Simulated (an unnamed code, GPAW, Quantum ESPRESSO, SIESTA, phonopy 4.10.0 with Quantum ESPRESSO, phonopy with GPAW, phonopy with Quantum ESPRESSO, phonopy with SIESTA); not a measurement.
## SnTe (Fm-3m): frozen phonons in the unit cell

Aim: the zone-centre modes of SnTe (Fm-3m) from the forces on displaced atoms, in more than one program.

Program: Quantum ESPRESSO 7.5. Level of theory: DFT PBEsol, scalar-relativistic, plane waves, PseudoDojo norm-conserving pseudopotentials (first level). Results are calculated unless marked as measured.

The database entry behind the starting cell differs from later determinations by our own check (about 0.3 % short), so it need not match the best structure at ambient conditions.

## (1) The structure

It takes space group Fm-3m (No. 225, cubic). The conventional cell has a = 6.302 Å, b = 6.302 Å, c = 6.302 Å, α = 90.00°, β = 90.00°, γ = 90.00°. Nearest to Sn lie 6 Te at 3.15 Å. Nearest to Te lie 6 Sn at 3.15 Å. Farther neighbours and most contacts between anions are not listed.

## (2) A probe with smearing

A cheap run with smearing and empty bands tells whether the crystal has a gap, which sets the smearing width and the k meshes later on.

This step: DFT PBEsol, scalar-relativistic, plane waves, PAW; PAW set soft_1 (unnamed code).

input.yaml

```yaml
crystal:
  lattice:
    - [-3.15085, 0.0, 3.15085]
    - [0.0, 3.15085, 3.15085]
    - [-3.15085, 3.15085, 0.0]
  atoms:
    - { symbol: Sn, position: [0.0, 0.0, 0.0] }
    - { symbol: Te, position: [0.5, 0.5, 0.5] }
kpoints:
  mp_grid: { grid: [6, 6, 6] }
hamiltonian:
  xc: pbesol
  pseudopotentials: { kind: paw, paw: { folder: soft_1 }, xc_functional: pbe }
scf:
  occupations: { method: gaussian, width: 0.1 }
output:
  forces: true
  stress: true
  eigenvalues: true
```

Launch:

```bash
$ dft run input.yaml --threads 2 --pin off --max-ram 5120MiB --backend cpu --events-out ev --progress --plain --runs-dir out
```

Numbers of over 12 decimals in the logs are rounded to 6 here.

What it wrote:

```text
Engine: dft, aarch64-unknown-linux-gnu
Pseudopotentials: kind: paw
Pseudopotential: Sn, paw, valence charge 14, recommended cutoff 420 eV (normal), soft_1/Sn.paw
Pseudopotential: Te, paw, valence charge 16, recommended cutoff 420 eV (normal), soft_1/Te.paw
Functional definition: PBEsol
  exchange = pbesol_x
  correlation = pbesol_c
Crystal: 2 atoms, lattice volume = 62.562 Å³
Basis set: ecut = 420 eV, 1243 PW (Γ), exchange–correlation on 60×60×60 points (8 copies of the dense FFT grid, shifted against one another)
Bands: 19, of which v1, the nominal top of the filled ones, is band 15 counted from 1 (14 counted from 0)
Symmetry: 48 space group operations
Space group: Fm-3m (ITA 225), of the structure as read, at distance tolerance 4.0e-5 Å
k-points: 16 of 216
Non-local potential: Sn, projectors of the file, l = 0: 2, l = 1: 2, l = 2: 2, l = 3: 1
[...]
E_ewald      = -2925.490525
  E_core_change = 0.659651  (= ΣΔE_core)
  E_smearing   = -0.001266  (= −TS)
  E_closure    = 0.000000  (closes the sum)
  Σ components = -12852.009535   (vs F -12852.009535, Δ=0.00e0)
--- Forces (eV/Å), atoms counted from 1 ---
  atom   1  Sn     0.00000000     0.00000000     0.00000000
  atom   2  Te    -0.00000000    -0.00000000    -0.00000000
  max |Σ_I F_I| component: 3.19e-29 eV/Å
--- Stress (GPa, compression-positive) ---
       -0.325851       0.000000      -0.000000
        0.000000      -0.325851      -0.000000
       -0.000000      -0.000000      -0.325851
  P = ⅓ Tr σ = -0.3259 GPa (-3.259 kbar)
--- Band table (eV; the first three rows and the last of 16) ---
  k-point 0: bands = [... 11 lower, 4.8229, 7.4144, 7.4144, 7.4144, 12.8785, 12.8785, 12.8785, 14.2859]
  k-point 1: bands = [... 11 lower, 3.7157, 7.4566, 7.4566, 8.1437, 11.8340, 11.8340, 11.8608, 14.2440]
  k-point 2: bands = [... 11 lower, 2.0437, 7.6112, 7.6112, 8.9173, 10.4848, 10.4848, 10.5145, 15.3470]
  k-point 15: bands = [... 11 lower, 2.3330, 4.3007, 5.1854, 7.6548, 11.6445, 12.9383, 14.9242, 15.1132]
[key lines of the parts left out:]
SCF converged after 6 iterations
Free energy (F): -12852.009535 eV
Fermi energy:    9.564921 eV
```

Run time: 1.2 s. Hardware: 2 threads of Arm Neoverse V2, shared host; peak memory 0.29 GiB; 1.7 s of CPU time.

Numbers from this step:

```yaml
pressure: -0.3259 GPa
volume_per_atom: 31.28 Å³
gap_on_the_k_mesh: 0.1415 eV
```

A gap of 0.14 eV on this mesh is too small to trust, so smearing is kept; the start stands at -0.33 GPa.

## (3) Relaxing the cell, Quantum ESPRESSO PBEsol

A level has its own equilibrium cell, which is sought here; levels that aren't relaxed below take the first one's cell. Plane waves with PseudoDojo NC potentials: the basis doesn't move with the atoms and converges with the cutoff.

This step: DFT PBEsol, scalar-relativistic, plane waves, PseudoDojo norm-conserving pseudopotentials (Quantum ESPRESSO 7.5).

relax.py

```python
import os
import numpy as np
from ase.io import read, write
from ase.calculators.espresso import Espresso, EspressoProfile
from ase.constraints import FixSymmetry
from ase.optimize import BFGS
from ase.filters import FrechetCellFilter

def calculator(label):
    return Espresso(profile=EspressoProfile(command='mpirun -n 2 pw.x -nk 2', pseudo_dir=os.path.abspath('pseudo')), directory=label,
                    pseudopotentials={'Sn': 'Sn.upf', 'Te': 'Te.upf'}, kpts=(8, 8, 8),
                    input_data=dict(ecutwfc=86.0, ecutrho=344.0, occupations='smearing', smearing='fd', degauss=0.00735, conv_thr=1e-10,
                                    mixing_beta=0.7, electron_maxstep=200, tprnfor=True, tstress=True))

atoms = read('POSCAR')
atoms.set_constraint(FixSymmetry(atoms, symprec=1e-3))
atoms.calc = calculator('relax')
opt = BFGS(FrechetCellFilter(atoms), trajectory='relax.traj')
if not opt.run(fmax=0.002, steps=80):
    raise RuntimeError('relaxation not converged')
print('cell', atoms.cell.cellpar().round(4), 'volume per atom', round(atoms.get_volume() / len(atoms), 4))
```

POSCAR

```
Sn Te
 1.0000000000000000
    -3.1508500000000002    0.0000000000000000    3.1508500000000002
     0.0000000000000000    3.1508500000000002    3.1508500000000002
    -3.1508500000000002    3.1508500000000002    0.0000000000000000
 Sn  Te 
   1   1
Direct
 -0.0000000000000000  0.0000000000000000 -0.0000000000000000
  0.5000000000000000  0.5000000000000000  0.5000000000000000
```

Launch:

```bash
$ python relax.py
```

What it wrote:

```text
[clock times left out]
Step          Energy          fmax
BFGS:    0    -4988.681015        0.044518
BFGS:    1    -4988.681087        0.035867
BFGS:    2    -4988.681213        0.000171
cell [ 4.4487  4.4487  4.4487 60.     60.     60.    ] volume per atom 31.128
```

The steps of the relaxation:

```
step  energy less that of the first step (eV)  volume (Å³)
   1                                   0.0000        62.56
   2                                  -0.0001        62.50
   3                                  -0.0002        62.26
```

```
conventional cell, symmetrised  before  after  change
                         a (Å)   6.302  6.291  -0.2 %
                         b (Å)   6.302  6.291  -0.2 %
                         c (Å)   6.302  6.291  -0.2 %
              volume (Å³/atom)   31.28  31.13  -0.5 %
```

Final coordinates:

```
CELL_PARAMETERS angstrom
-3.14570 0.00000 3.14570
0.00000 3.14570 3.14570
-3.14570 3.14570 0.00000
ATOMIC_POSITIONS crystal
Sn 0.00000 0.00000 0.00000
Te 0.50000 0.50000 0.50000
```

Numbers from this step:

* volume per atom: 31.13 Å³

The cutoff is raised for this step, since the stress converges more slowly than the forces and a low one would shrink the cell.

## (4) Displaced cells, Quantum ESPRESSO PBEsol (own cell)

At the zone centre all cells move alike, so single atoms of the unit cell are moved, by 0.02 Å along the few directions that symmetry leaves unlike.

forces.py

```python
import os
import numpy as np
from ase.io import read, write
from ase.calculators.espresso import Espresso, EspressoProfile
from glob import glob

def calculator(label):
    return Espresso(profile=EspressoProfile(command='mpirun -n 2 pw.x -nk 2', pseudo_dir=os.path.abspath('pseudo')), directory=label,
                    pseudopotentials={'Sn': 'Sn.upf', 'Te': 'Te.upf'}, kpts=(8, 8, 8),
                    input_data=dict(ecutwfc=68.0, ecutrho=272.0, occupations='smearing', smearing='fd', degauss=0.00735, conv_thr=1e-10,
                                    mixing_beta=0.7, electron_maxstep=200, tprnfor=True, tstress=False))

forces = []
for name in sorted(glob('POSCAR-*')):
    atoms = read(name, format='vasp')
    atoms.calc = calculator(name.replace('POSCAR', 'disp'))
    forces.append(atoms.get_forces())
    print(name, 'energy', round(atoms.get_potential_energy(), 6), 'eV  largest force', round(float(abs(forces[-1]).max()), 5), 'eV/A', flush=True)
np.save('forces.npy', np.array(forces))
```

POSCAR

```
Sn Te
 1.0000000000000000
    -3.1456980999999993    0.0000000000000000    3.1456980999999979
     0.0000000000000000    3.1456980999999962    3.1456980999999966
    -3.1456980999999993    3.1456980999999975    0.0000000000000000
 Sn  Te 
   1   1
Direct
 -0.0000000000000000  0.0000000000000000  0.0000000000000000
  0.4999999999999998  0.5000000000000000  0.5000000000000001
```

displace.py

```python
import phonopy
from phonopy.interface.calculator import read_crystal_structure, write_supercells_with_displacements

cell, info = read_crystal_structure('POSCAR', interface_mode='vasp')
ph = phonopy.Phonopy(cell, supercell_matrix=[1, 1, 1], primitive_matrix='P')
ph.generate_displacements(distance=0.02)
write_supercells_with_displacements('vasp', ph.supercell, ph.supercells_with_displacements)
ph.save('phonopy_disp.yaml')
print(len(ph.supercells_with_displacements), 'displaced supercells of', len(ph.supercell), 'atoms')
```

Launch:

```bash
$ python displace.py
$ python forces.py
```

What it wrote:

```text
POSCAR-001 energy -4988.673767 eV  largest force 0.00238 eV/A
POSCAR-002 energy -4988.673768 eV  largest force 0.00238 eV/A
```

The largest force component is 0.0024 eV/Å; forces this small want a tight SCF.

## (5) From forces to phonons, Quantum ESPRESSO PBEsol (own cell)

Forces over shifts give the constants, symmetry fills in the rest, and the drift of the forces is removed so that the acoustic modes vanish at Γ.

phonons.py

```python
import numpy as np
import phonopy

ph = phonopy.load('phonopy_disp.yaml', produce_fc=False, is_nac=False)
f = np.load('forces.npy')
ph.forces = f - f.mean(axis=1, keepdims=True)
ph.produce_force_constants()
ph.symmetrize_force_constants()
ph.run_qpoints([[0, 0, 0]])
print('THz', np.round(ph.qpoints.frequencies[0], 3))
ph.set_irreps([0, 0, 0], degeneracy_tolerance=0.05)
ph.show_irreps()
```

Launch:

```bash
$ python phonons.py
```

What it wrote:

```text
THz [-0.     0.     0.     0.818  0.818  0.818]

-------------------------------
  Irreducible representations
-------------------------------
q-point: [0. 0. 0.]
Point group: m-3m
Point group at q-point: m-3m

Original rotation matrices:

     1         2         3         4         5         6
 --------  --------  --------  --------  --------  --------
  1  0  0  -1  0  0   1  1  1  -1 -1 -1   0  1  0   0 -1  0
  0  1  0   0 -1  0   0  0 -1   0  0  1   1  0  0  -1  0  0
  0  0  1   0  0 -1  -1  0  0   1  0  0  -1 -1 -1   1  1  1

     7         8         9        10        11        12
 --------  --------  --------  --------  --------  --------
  0  0 -1   0  0  1   0  0  1   0  0 -1  -1  0  0   1  0  0
  1  1  1  -1 -1 -1  -1 -1 -1   1  1  1   0 -1  0   0  1  0
  0 -1  0   0  1  0   1  0  0  -1  0  0   1  1  1  -1 -1 -1

    13        14        15        16        17        18
 --------  --------  --------  --------  --------  --------
 -1 -1 -1   1  1  1   0 -1  0   0  1  0   0  0  1   0  0 -1
  0  0  1   0  0 -1  -1  0  0   1  0  0   0  1  0   0 -1  0
  0  1  0   0 -1  0   0  0 -1   0  0  1  -1 -1 -1   1  1  1

    19        20        21        22        23        24
 --------  --------  --------  --------  --------  --------
 -1  0  0   1  0  0  -1 -1 -1   1  1  1   0 -1  0   0  1  0
  0  0 -1   0  0  1   1  0  0  -1  0  0   1  1  1  -1 -1 -1
  0 -1  0   0  1  0   0  0  1   0  0 -1  -1  0  0   1  0  0

    25        26        27        28        29        30
 --------  --------  --------  --------  --------  --------
  1  0  0  -1  0  0   1  1  1  -1 -1 -1   0  1  0   0 -1  0
 -1 -1 -1   1  1  1   0 -1  0   0  1  0   0  0  1   0  0 -1
  0  1  0   0 -1  0   0  0 -1   0  0  1   1  0  0  -1  0  0

    31        32        33        34        35        36
 --------  --------  --------  --------  --------  --------
  0  0 -1   0  0  1  -1 -1 -1   1  1  1   0 -1  0   0  1  0
[...]
37        38        39        40        41        42
 --------  --------  --------  --------  --------  --------
[...]
43        44        45        46        47        48
 --------  --------  --------  --------  --------  --------
[...]
Transformation matrix:

-0.500  0.000 -0.500
 0.000  0.500  0.500
 0.500  0.500  0.000

Rotation matrices after transformation matrix:

     E         i        C4        S4       C4^2       sgh
 --------  --------  --------  --------  --------  --------
[...]
C4        S4       C4^2       sgh       C2        sgd
 --------  --------  --------  --------  --------  --------
[...]
C4^2       sgh       C2        sgd       C3        S6
 --------  --------  --------  --------  --------  --------
[...]
C2        sgd       C3        S6        C4        S4
 --------  --------  --------  --------  --------  --------
[...]
C3        S6        C2        sgd       C3        S6
 --------  --------  --------  --------  --------  --------
[...]
C4        S4        C3        S6        C4        S4
 --------  --------  --------  --------  --------  --------
[...]
0  1  0   0 -1  0   0  0  1   0  0 -1   0  0  1   0  0 -1
  1  0  0  -1  0  0   1  0  0  -1  0  0   0 -1  0   0  1  0

    C3        S6        C2        sgd       C3        S6
 --------  --------  --------  --------  --------  --------
  0 -1  0   0  1  0  -1  0  0   1  0  0   0 -1  0   0  1  0
  0  0  1   0  0 -1   0  0  1   0  0 -1   0  0 -1   0  0  1
 -1  0  0   1  0  0   0  1  0   0 -1  0   1  0  0  -1  0  0

    C2        sgd       C3        S6        C4        S4
 --------  --------  --------  --------  --------  --------
 -1  0  0   1  0  0   0  1  0   0 -1  0   1  0  0  -1  0  0
  0  0 -1   0  0  1   0  0 -1   0  0  1   0  0 -1   0  0  1
  0 -1  0   0  1  0  -1  0  0   1  0  0   0  1  0   0 -1  0

Character table:

  1 (  -0.000): T1u
    ( 3,   0.0) ( 3, 180.0) ( 1,   0.0) ( 1, 180.0) ( 1, 180.0) ( 1,   0.0)
    ( 1,   0.0) ( 1, 180.0) ( 1, 180.0) ( 1,   0.0) ( 1, 180.0) ( 1,   0.0)
    ( 1, 180.0) ( 1,   0.0) ( 1, 180.0) ( 1,   0.0) ( 0,   0.0) ( 0,   0.0)
    ( 1, 180.0) ( 1,   0.0) ( 0,   0.0) ( 0,   0.0) ( 1,   0.0) ( 1, 180.0)
    ( 0,   0.0) ( 0,   0.0) ( 1, 180.0) ( 1,   0.0) ( 0,   0.0) ( 0,   0.0)
    ( 1,   0.0) ( 1, 180.0) ( 0,   0.0) ( 0,   0.0) ( 1,   0.0) ( 1, 180.0)
    ( 0,   0.0) ( 0,   0.0) ( 1, 180.0) ( 1,   0.0) ( 0,   0.0) ( 0,   0.0)
    ( 1, 180.0) ( 1,   0.0) ( 0,   0.0) ( 0,   0.0) ( 1,   0.0) ( 1, 180.0)

  4 (   0.818): T1u
    ( 3,   0.0) ( 3, 180.0) ( 1,   0.0) ( 1, 180.0) ( 1, 180.0) ( 1,   0.0)
    ( 1,   0.0) ( 1, 180.0) ( 1, 180.0) ( 1,   0.0) ( 1, 180.0) ( 1,   0.0)
    ( 1, 180.0) ( 1,   0.0) ( 1, 180.0) ( 1,   0.0) ( 0,   0.0) ( 0,   0.0)
    ( 1, 180.0) ( 1,   0.0) ( 0,   0.0) ( 0,   0.0) ( 1,   0.0) ( 1, 180.0)
    ( 0,   0.0) ( 0,   0.0) ( 1, 180.0) ( 1,   0.0) ( 0,   0.0) ( 0,   0.0)
    ( 1,   0.0) ( 1, 180.0) ( 0,   0.0) ( 0,   0.0) ( 1,   0.0) ( 1, 180.0)
    ( 0,   0.0) ( 0,   0.0) ( 1, 180.0) ( 1,   0.0) ( 0,   0.0) ( 0,   0.0)
    ( 1, 180.0) ( 1,   0.0) ( 0,   0.0) ( 0,   0.0) ( 1,   0.0) ( 1, 180.0)
```

Worked out from the results:

```
highest optical zone-centre mode (no LO-TO term) : 27.28 cm⁻¹
lowest optical zone-centre mode                  : 27.28 cm⁻¹
```

No LO-TO term; unit eigenvectors of the mass-weighted matrix. The modes at Γ (shares of kinetic energy by element, %):

```
mode  frequency (cm⁻¹)  symmetry  Sn %  Te %
   1               0.0       T1u    48    52
   2               0.0       T1u    48    52
   3               0.0       T1u    48    52
   4              27.3       T1u    52    48
   5              27.3       T1u    52    48
   6              27.3       T1u    52    48
```

Displacements in mode 6 (27.3 cm⁻¹), the largest set to 1:
```
Sn1  0.00  0.00  1.00
Te2  0.00  0.00 -0.93
```

The lowest optical mode at Γ lies at 27 cm⁻¹.

## (6) Forces on displaced atoms, GPAW LDA

Plane waves don't move with the atoms and converge with the cutoff; the PAW setups add fixed atomic parts.

This step: DFT LDA, scalar-relativistic, plane waves, GPAW PAW setups (GPAW 26.7.0).

forces.py

```python
import os
import numpy as np
from ase.io import read, write
from gpaw import GPAW, PW, FermiDirac
from glob import glob
from ase.parallel import parprint, world

def calculator(label):
    return GPAW(mode=PW(500), xc='LDA', kpts={'size': (8, 8, 8), 'gamma': True}, occupations=FermiDirac(0.1),
                convergence={'forces': 1e-4, 'density': 1e-7}, maxiter=200, txt=label + '.txt')

forces = []
for name in sorted(glob('POSCAR-*')):
    atoms = read(name, format='vasp')
    atoms.calc = calculator(name.replace('POSCAR', 'disp'))
    forces.append(atoms.get_forces())
    parprint(name, 'energy', round(atoms.get_potential_energy(), 6), 'eV  largest force', round(float(abs(forces[-1]).max()), 5), 'eV/A', flush=True)
if world.rank == 0:
    np.save('forces.npy', np.array(forces))
```

POSCAR is that of step 4.

displace.py is that of step 4.

Launch:

```bash
$ python displace.py
$ mpirun -n 2 gpaw python forces.py
```

What it wrote:

```text
POSCAR-001 energy -9.118346 eV  largest force 0.00326 eV/A
POSCAR-002 energy -9.118346 eV  largest force 0.00326 eV/A
```

Hardware: 2 MPI ranks.

Numbers from this step:

| Quantity | Value |
| --- | --- |
| net force left over, by displaced cell | 0, 0 eV/Å |

The largest force component is 0.0033 eV/Å; forces this small want a tight SCF.

[end of part 1 of 2]

[Host names and launcher messages were left out of these logs when they were recorded.]

[Logs are printed without paths, hosts, clocks, repeated set-up lines and the standing remarks that a program may print on its own settings, such as how far it seeks lower states.]

[Hosts, paths, dates, database ids (printed as entryN), source tags and the programs' standing remarks are cut or masked in the printed files.]
